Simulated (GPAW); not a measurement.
**Cost against accuracy in the optics of GaAs**

Aim: to see which settings the spectrum of GaAs depends on, and what each costs.

Method: DFT, LDA, plane-wave PAW (GPAW data sets), scalar-relativistic, RPA, optical limit, in GPAW 26.7.0.

## 1. The structure

The structure is cubic, space group F-43m (No. 216). The conventional cell has a = 5.654 Å, b = 5.654 Å, c = 5.654 Å, α = 90.00°, β = 90.00°, γ = 90.00°. Nearest to As lie 4 Ga at 2.45 Å. Nearest to Ga lie 4 As at 2.45 Å. Farther neighbours are not listed.

As a file:

```
As Ga
1.0
     0.00000    2.82685    2.82685
     2.82685    0.00000    2.82685
     2.82685    2.82685    0.00000
As Ga
1 1
Direct
  0.75000 0.75000 0.75000
  0.00000 0.00000 0.00000
```

## 2. Bands for the response

The response needs many more empty bands than the density does.

This step: DFT, LDA, plane-wave PAW (GPAW data sets), scalar-relativistic, bands at fixed density (GPAW 26.7.0).

nscf.py reads:

```python
from ase.dft.bandgap import bandgap
from gpaw import GPAW, FermiDirac

calc = GPAW('gs.gpw').fixed_density(kpts={'size': (11, 11, 11), 'gamma': True}, nbands=45, convergence={'bands': 39},
                                    occupations=FermiDirac(0.001), txt='nscf.txt')
print('gap (eV)', bandgap(calc, output=None)[0])
print('direct gap (eV)', bandgap(calc, direct=True, output=None)[0])
print('top band over the Fermi level (eV)', min(calc.get_eigenvalues(kpt=k)[38] for k in range(len(calc.get_ibz_k_points()))) - calc.get_fermi_level())
calc.write('full.gpw', mode='all')
```

Launch:

```console
OMP_NUM_THREADS=1 python nscf.py
```

Numbers of over 12 decimals in the logs are rounded to 6 here.

What it wrote:

```text
Diagonalizing LCAO Hamiltonian
Converting LCAO to pw mode
convergence criteria:
- Maximum integral of absolute [eigenst]ate change: 4e-08 eV^2 / valence electron
maximum number of iterations: 150

SCF iterations
|iter     |      energy | eigst |  dens |
|iter:   1||             | +4.06 |       |
|iter:   2||             | +2.66 |       |
|iter:   3||             | +1.63 |       |
[...]
|iter:  14||             | -6.58 |       |
|iter:  15||             | -7.05 |       |
|iter:  16||             | -7.43c|       |
SCF steps: 16
  __  _  _
 | _ |_)|_||  |
 |__||  | ||/\| - 26.7.0

Versions:
  Python: 3.12.14
  ASE:    3.29.0
  Numpy:  2.5.5
  Scipy:  1.18.1
  Libxc:  7.0.0

Input parameters:
  mode=PW(ecut=500.0),
  convergence={'bands': 39},
  gpts=array([21, 21, 21]),
  kpts=MonkhorstPack(size=(11, 11, 11), gamma=True),
  maxiter=150,
  nbands=45,
  occupations=Occupations(name='fermi-dirac', width=0.001, fixmagmom=False),
  parallel={},
  xc=XC(name='LDA')

--- standard output ---
gap (eV) 0.361257
direct gap (eV) 0.361257
top band over the Fermi level (eV) 38.596760
```

Run time: 81 s. Hardware: 1 thread of Arm Neoverse V1, shared host; peak memory 0.19 GiB.

Numbers from this step:

```
gap on the k-mesh      : 0.3613 eV
direct gap on the mesh : 0.3613 eV
```

## 3. Dielectric function, RPA

Local fields let the induced charge screen the field inside the cell, which as a rule lowers ε, most along directions where the density is uneven.

This step: DFT, LDA, plane-wave PAW (GPAW data sets), scalar-relativistic, RPA, optical limit (GPAW 26.7.0).

df.py reads:

```python
from gpaw.response.df import DielectricFunction

df = DielectricFunction('full.gpw', frequencies={'type': 'nonlinear', 'domega0': 0.03, 'omega2': 8},
                        ecut=50,
                        eta=0.15,
                        nbands=39,
                        txt='df.txt')
for direction in ['x']:
    df.get_dielectric_function(xc='RPA', direction=direction, filename=f'df_{direction}.csv')
```

Launch:

```console
OMP_NUM_THREADS=1 python df.py
```

What it wrote:

```text
Using integrator: PointIntegrator
NonLinearFrequencyDescriptor(from 0.000 to 55.235 eV, 478 points)
Nonperiodic BCs:  [False False False]
Using integrator: PointIntegrator
NonLinearFrequencyDescriptor(from 0.000 to 55.235 eV, 478 points)
Nonperiodic BCs:  [False False False]

Calculating chi0 body with:
    Ground state adapter containing:
    Number of spins: 1
    Number of kpoints: 1331
    Number of irreducible kpoints: 56
    Number of completely occupied states: 4
    Number of partially occupied states: 4

    Linear response parametrization:
    q_c: [0.0, 0.0, 0.0]
[...]
Calculating chi0 optical extensions with:
    Ground state adapter containing:
    Number of spins: 1
    Number of kpoints: 1331
    Number of irreducible kpoints: 56
    Number of completely occupied states: 4
    Number of partially occupied states: 4

    Linear response parametrization:
    Number of frequency points: 478
    Planewave cutoff: 50.0
    Number of bands: 39
    Number of planewaves: 27
    Broadening (eta): 0.15
Integrating chi0 head and wings.

Symmetries of q_c:
    Direct symmetries (Uq -> q): 24
    Indirect symmetries (TUq -> q): 24
In total 48 allowed symmetries.

56 groups of equivalent kpoints. 95.792637% reduction.

Integral kind: spectral function wings
```

It took 6.6 s on 1 thread; peak memory 0.21 GiB.

Read-outs, printed or worked out from the files:

```
electronic dielectric constant ε∞, mean over x, y and z (by symmetry where fewer were run) : 27.97
```

The Im ε, E ∥ x has structure finer than the step of the table below, so its rows give means over 0.5 eV, whole bins alone (the curve runs from 0 to 14.0 eV). Peaks (eV: height): 0.37: 19.4, 2.02: 18.2, 4.07: 25.1, 4.93: 17.3.

Sum at mesh points, not converged in k; values under the direct gap are tails of Lorentzian lines. Table of Im ε, E ∥ x by photon energy; means over each step:

| photon energy (eV) | Im ε, E ∥ x |
| --- | --- |
| 0.5 | 10.8 |
| 1.0 | 2.20 |
| 1.5 | 5.49 |
| 2.0 | 12.8 |
| 2.5 | 9.98 |
| 3.0 | 11.1 |
| 3.5 | 11.4 |
| 4.0 | 21.2 |
| 4.5 | 11.6 |
| 5.0 | 14.4 |
| 5.5 | 7.98 |
| 6.0 | 5.77 |
| 6.5 | 5.01 |
| 7.0 | 4.57 |
| 7.5 | 2.73 |
| 8.0 | 2.38 |
| 8.5 | 1.90 |
| 9.0 | 1.93 |
| 9.5 | 1.79 |
| 10.0 | 1.27 |
| 10.5 | 1.10 |
| 11.0 | 1.07 |
| 11.5 | 0.827 |
| 12.0 | 0.657 |
| 12.5 | 0.593 |
| 13.0 | 0.497 |
| 13.5 | 0.444 |

## 4. Scissors of 0.4 eV

A scissors shift moves all empty bands up rigidly, as a cheap stand-in for the quasiparticle correction.

df.py, as its differences from that of step 3:

```diff
@@ -6,2 +6,3 @@
                         nbands=39,
+                        eshift=0.4,
                         txt='df.txt')
```

Launch:

```console
OMP_NUM_THREADS=1 python df.py
```

What it wrote:

```text
Using integrator: PointIntegrator
NonLinearFrequencyDescriptor(from 0.000 to 55.235 eV, 478 points)
Nonperiodic BCs:  [False False False]
Using integrator: PointIntegrator
NonLinearFrequencyDescriptor(from 0.000 to 55.235 eV, 478 points)
Nonperiodic BCs:  [False False False]

Calculating chi0 body with:
    Ground state adapter containing:
    Number of spins: 1
    Number of kpoints: 1331
    Number of irreducible kpoints: 56
    Number of completely occupied states: 4
    Number of partially occupied states: 4

    Linear response parametrization:
    q_c: [0.0, 0.0, 0.0]
[...]
Calculating chi0 optical extensions with:
    Ground state adapter containing:
    Number of spins: 1
    Number of kpoints: 1331
    Number of irreducible kpoints: 56
    Number of completely occupied states: 4
    Number of partially occupied states: 4

    Linear response parametrization:
    Number of frequency points: 478
    Planewave cutoff: 50.0
    Number of bands: 39
    Number of planewaves: 27
    Broadening (eta): 0.15
Integrating chi0 head and wings.

Symmetries of q_c:
    Direct symmetries (Uq -> q): 24
    Indirect symmetries (TUq -> q): 24
In total 48 allowed symmetries.

56 groups of equivalent kpoints. 95.792637% reduction.

Integral kind: spectral function wings
```

Wall time 6.6 s (1 thread); peak memory 0.21 GiB.

This step gave:

| Quantity | Value |
| --- | --- |
| electronic dielectric constant ε∞, mean over x, y and z (by symmetry where fewer were run) | 19.86 |

The Im ε has structure finer than the step of the table below, so its rows give means over 0.25 eV, whole bins alone (the curve runs from 0 to 14.0 eV). Peaks (eV: height): base run 0.367: 19.4, 2.022: 18.2, 4.068: 25.1, 4.934: 17.3; scissors of 0.4 eV 0.748: 19.8, 2.432: 18.4, 4.470: 25.2, 5.318: 17.3.

The runs together. Im ε against photon energy; means over each step:

| photon energy (eV) | base run | scissors of 0.4 eV |
| --- | --- | --- |
| 0.25 | 12.2 | 1.34 |
| 0.50 | 11.4 | 5.59 |
| 0.75 | 3.06 | 16.7 |
| 1.00 | 1.95 | 6.89 |
| 1.25 | 3.38 | 2.53 |
| 1.50 | 6.16 | 2.32 |
| 1.75 | 6.70 | 5.09 |
| 2.00 | 15.7 | 5.83 |
| 2.25 | 10.3 | 10.2 |
| 2.50 | 10.1 | 15.2 |
| 2.75 | 10.9 | 9.34 |
| 3.00 | 11.5 | 10.6 |
| 3.25 | 10.0 | 11.2 |
| 3.50 | 10.9 | 11.3 |
| 3.75 | 16.0 | 9.63 |
| 4.00 | 23.2 | 12.7 |
| 4.25 | 17.4 | 18.9 |
| 4.50 | 10.2 | 23.4 |
| 4.75 | 14.0 | 12.8 |
| 5.00 | 15.7 | 10.9 |
| 5.25 | 9.32 | 16.1 |
| 5.50 | 7.74 | 13.2 |
| 5.75 | 7.71 | 8.11 |
| 6.00 | 5.42 | 8.06 |
| 6.25 | 5.08 | 6.80 |
| 6.50 | 4.99 | 5.09 |
| 6.75 | 5.02 | 5.15 |
| 7.00 | 4.81 | 4.94 |
| 7.25 | 3.31 | 5.18 |
| 7.50 | 2.72 | 4.20 |
| 7.75 | 2.41 | 3.05 |
| 8.00 | 2.44 | 2.54 |
| 8.25 | 2.08 | 2.46 |
| 8.50 | 1.80 | 2.36 |
| 8.75 | 2.07 | 1.92 |
| 9.00 | 1.87 | 1.91 |
| 9.25 | 1.88 | 2.06 |
| 9.50 | 1.85 | 1.85 |
| 9.75 | 1.43 | 1.93 |
| 10.00 | 1.26 | 1.72 |
| 10.25 | 1.18 | 1.33 |
| 10.50 | 1.05 | 1.27 |
| 10.75 | 1.18 | 1.09 |
| 11.00 | 1.08 | 1.12 |
| 11.25 | 0.907 | 1.16 |
| 11.50 | 0.841 | 1.04 |
| 11.75 | 0.742 | 0.865 |
| 12.00 | 0.648 | 0.824 |
| 12.25 | 0.627 | 0.704 |
| 12.50 | 0.608 | 0.635 |
| 12.75 | 0.504 | 0.639 |
| 13.00 | 0.498 | 0.570 |
| 13.25 | 0.486 | 0.495 |
| 13.50 | 0.437 | 0.511 |
| 13.75 | 0.432 | 0.463 |

ε∞ goes from 28.0 to 19.9, at about the same cost with the bands' step included (this step alone took 6.6 s, against 6.6 s).

## 5. Scissors of 0.8 eV

The gap is opened by hand; the transitions move up and the static response falls.

df.py, as its differences from that of step 4:

```diff
@@ -6,3 +6,3 @@
                         nbands=39,
-                        eshift=0.4,
+                        eshift=0.8,
                         txt='df.txt')
```

Launch:

```console
OMP_NUM_THREADS=1 python df.py
```

What it wrote:

```text
Using integrator: PointIntegrator
NonLinearFrequencyDescriptor(from 0.000 to 55.235 eV, 478 points)
Nonperiodic BCs:  [False False False]
Using integrator: PointIntegrator
NonLinearFrequencyDescriptor(from 0.000 to 55.235 eV, 478 points)
Nonperiodic BCs:  [False False False]

Calculating chi0 body with:
    Ground state adapter containing:
    Number of spins: 1
    Number of kpoints: 1331
    Number of irreducible kpoints: 56
    Number of completely occupied states: 4
    Number of partially occupied states: 4

    Linear response parametrization:
    q_c: [0.0, 0.0, 0.0]
[...]
Calculating chi0 optical extensions with:
    Ground state adapter containing:
    Number of spins: 1
    Number of kpoints: 1331
    Number of irreducible kpoints: 56
    Number of completely occupied states: 4
    Number of partially occupied states: 4

    Linear response parametrization:
    Number of frequency points: 478
    Planewave cutoff: 50.0
    Number of bands: 39
    Number of planewaves: 27
    Broadening (eta): 0.15
Integrating chi0 head and wings.

Symmetries of q_c:
    Direct symmetries (Uq -> q): 24
    Indirect symmetries (TUq -> q): 24
In total 48 allowed symmetries.

56 groups of equivalent kpoints. 95.792637% reduction.

Integral kind: spectral function wings
```

Elapsed: 6.6 s, on 1 thread; peak memory 0.21 GiB.

Read-outs, printed or worked out from the files:

- electronic dielectric constant ε∞, mean over x, y and z (by symmetry where fewer were run): 16.23

The Im ε has structure finer than the step of the table below, so its rows give means over 0.25 eV, whole bins alone (the curve runs from 0 to 14.0 eV). Peaks (eV: height): base run 0.367: 19.4, 2.022: 18.2, 4.068: 25.1, 4.934: 17.3; scissors of 0.8 eV 1.178: 20.0, 2.819: 18.3, 4.887: 25.3, 5.715: 17.3.

The runs together. The Im ε by photon energy; means over each step:

| photon energy (eV) | base run | scissors of 0.8 eV |
| --- | --- | --- |
| 0.25 | 12.2 | 0.371 |
| 0.50 | 11.4 | 0.976 |
| 0.75 | 3.06 | 2.63 |
| 1.00 | 1.95 | 10.6 |
| 1.25 | 3.38 | 14.7 |
| 1.50 | 6.16 | 4.25 |
| 1.75 | 6.70 | 2.27 |
| 2.00 | 15.7 | 3.03 |
| 2.25 | 10.3 | 6.22 |
| 2.50 | 10.1 | 6.08 |
| 2.75 | 10.9 | 14.5 |
| 3.00 | 11.5 | 11.8 |
| 3.25 | 10.0 | 9.86 |
| 3.50 | 10.9 | 10.9 |
| 3.75 | 16.0 | 11.5 |
| 4.00 | 23.2 | 10.5 |
| 4.25 | 17.4 | 10.3 |
| 4.50 | 10.2 | 14.8 |
| 4.75 | 14.0 | 22.1 |
| 5.00 | 15.7 | 20.0 |
| 5.25 | 9.32 | 10.5 |
| 5.50 | 7.74 | 12.9 |
| 5.75 | 7.71 | 16.5 |
| 6.00 | 5.42 | 10.5 |
| 6.25 | 5.08 | 7.76 |
| 6.50 | 4.99 | 8.03 |
| 6.75 | 5.02 | 5.85 |
| 7.00 | 4.81 | 5.09 |
| 7.25 | 3.31 | 5.10 |
| 7.50 | 2.72 | 5.01 |
| 7.75 | 2.41 | 5.07 |
| 8.00 | 2.44 | 3.59 |
| 8.25 | 2.08 | 2.87 |
| 8.50 | 1.80 | 2.45 |
| 8.75 | 2.07 | 2.49 |
| 9.00 | 1.87 | 2.21 |
| 9.25 | 1.88 | 1.83 |
| 9.50 | 1.85 | 2.06 |
| 9.75 | 1.43 | 1.95 |
| 10.00 | 1.26 | 1.89 |
| 10.25 | 1.18 | 1.92 |
| 10.50 | 1.05 | 1.54 |
| 10.75 | 1.18 | 1.29 |
| 11.00 | 1.08 | 1.24 |
| 11.25 | 0.907 | 1.06 |
| 11.50 | 0.841 | 1.19 |
| 11.75 | 0.742 | 1.12 |
| 12.00 | 0.648 | 0.963 |
| 12.25 | 0.627 | 0.859 |
| 12.50 | 0.608 | 0.782 |
| 12.75 | 0.504 | 0.675 |
| 13.00 | 0.498 | 0.636 |
| 13.25 | 0.486 | 0.634 |
| 13.50 | 0.437 | 0.531 |
| 13.75 | 0.432 | 0.502 |

ε∞ goes from 28.0 to 16.2, at about the same cost with the bands' step included (this step alone took 6.6 s, against 6.6 s).

## 6. Scissors of 1.2 eV

df.py, as its differences from that of step 5:

```diff
@@ -6,3 +6,3 @@
                         nbands=39,
-                        eshift=0.8,
+                        eshift=1.2,
                         txt='df.txt')
```

Launch:

```console
OMP_NUM_THREADS=1 python df.py
```

What it wrote:

```text
Using integrator: PointIntegrator
NonLinearFrequencyDescriptor(from 0.000 to 55.235 eV, 478 points)
Nonperiodic BCs:  [False False False]
Using integrator: PointIntegrator
NonLinearFrequencyDescriptor(from 0.000 to 55.235 eV, 478 points)
Nonperiodic BCs:  [False False False]

Calculating chi0 body with:
    Ground state adapter containing:
    Number of spins: 1
    Number of kpoints: 1331
    Number of irreducible kpoints: 56
    Number of completely occupied states: 4
    Number of partially occupied states: 4

    Linear response parametrization:
    q_c: [0.0, 0.0, 0.0]
[...]
Calculating chi0 optical extensions with:
    Ground state adapter containing:
    Number of spins: 1
    Number of kpoints: 1331
    Number of irreducible kpoints: 56
    Number of completely occupied states: 4
    Number of partially occupied states: 4

    Linear response parametrization:
    Number of frequency points: 478
    Planewave cutoff: 50.0
    Number of bands: 39
    Number of planewaves: 27
    Broadening (eta): 0.15
Integrating chi0 head and wings.

Symmetries of q_c:
    Direct symmetries (Uq -> q): 24
    Indirect symmetries (TUq -> q): 24
In total 48 allowed symmetries.

56 groups of equivalent kpoints. 95.792637% reduction.

Integral kind: spectral function wings
```

Elapsed: 6.6 s, on 1 thread; peak memory 0.21 GiB.

This step gave:

| Quantity | Value |
| --- | --- |
| electronic dielectric constant ε∞, mean over x, y and z (by symmetry where fewer were run) | 14.05 |
| main peak of Im epsilon, first axis | 5.276 eV |

The Im ε has structure finer than the step of the table below, so its rows give means over 0.5 eV, whole bins alone (the curve runs from 0 to 14.0 eV). Peaks (eV: height): base run 0.37: 19.4, 2.02: 18.2, 4.07: 25.1, 4.93: 17.3; scissors of 1.2 eV 1.56: 20.3, 3.22: 18.3, 5.27: 25.2, 6.12: 17.4.

The runs together. Im ε against photon energy; means over each step:

| photon energy (eV) | base run | scissors of 1.2 eV |
| --- | --- | --- |
| 0.5 | 10.8 | 0.390 |
| 1.0 | 2.20 | 1.74 |
| 1.5 | 5.49 | 12.5 |
| 2.0 | 12.8 | 3.59 |
| 2.5 | 9.98 | 4.48 |
| 3.0 | 11.1 | 9.75 |
| 3.5 | 11.4 | 11.2 |
| 4.0 | 21.2 | 11.2 |
| 4.5 | 11.6 | 10.4 |
| 5.0 | 14.4 | 17.8 |
| 5.5 | 7.98 | 16.1 |
| 6.0 | 5.77 | 14.5 |
| 6.5 | 5.01 | 9.50 |
| 7.0 | 4.57 | 7.11 |
| 7.5 | 2.73 | 5.12 |
| 8.0 | 2.38 | 5.08 |
| 8.5 | 1.90 | 3.35 |
| 9.0 | 1.93 | 2.49 |
| 9.5 | 1.79 | 2.06 |
| 10.0 | 1.27 | 2.02 |
| 10.5 | 1.10 | 1.92 |
| 11.0 | 1.07 | 1.45 |
| 11.5 | 0.827 | 1.17 |
| 12.0 | 0.657 | 1.16 |
| 12.5 | 0.593 | 0.931 |
| 13.0 | 0.497 | 0.745 |
| 13.5 | 0.444 | 0.643 |

ε∞ goes from 28.0 to 14.1, at about the same cost with the bands' step included (this step alone took 6.6 s, against 6.6 s).

(Continued in part 2 of 2.)

[Machine, clock and banner lines and Python warnings are left out of the logs.]

[Logs are printed without paths, hosts, clocks, repeated set-up lines and the standing remarks that a program may print on its own settings, such as how far it seeks lower states.]

[Hosts, paths, dates, database ids (printed as entryN), source tags and the programs' standing remarks are cut or masked in the printed files.]
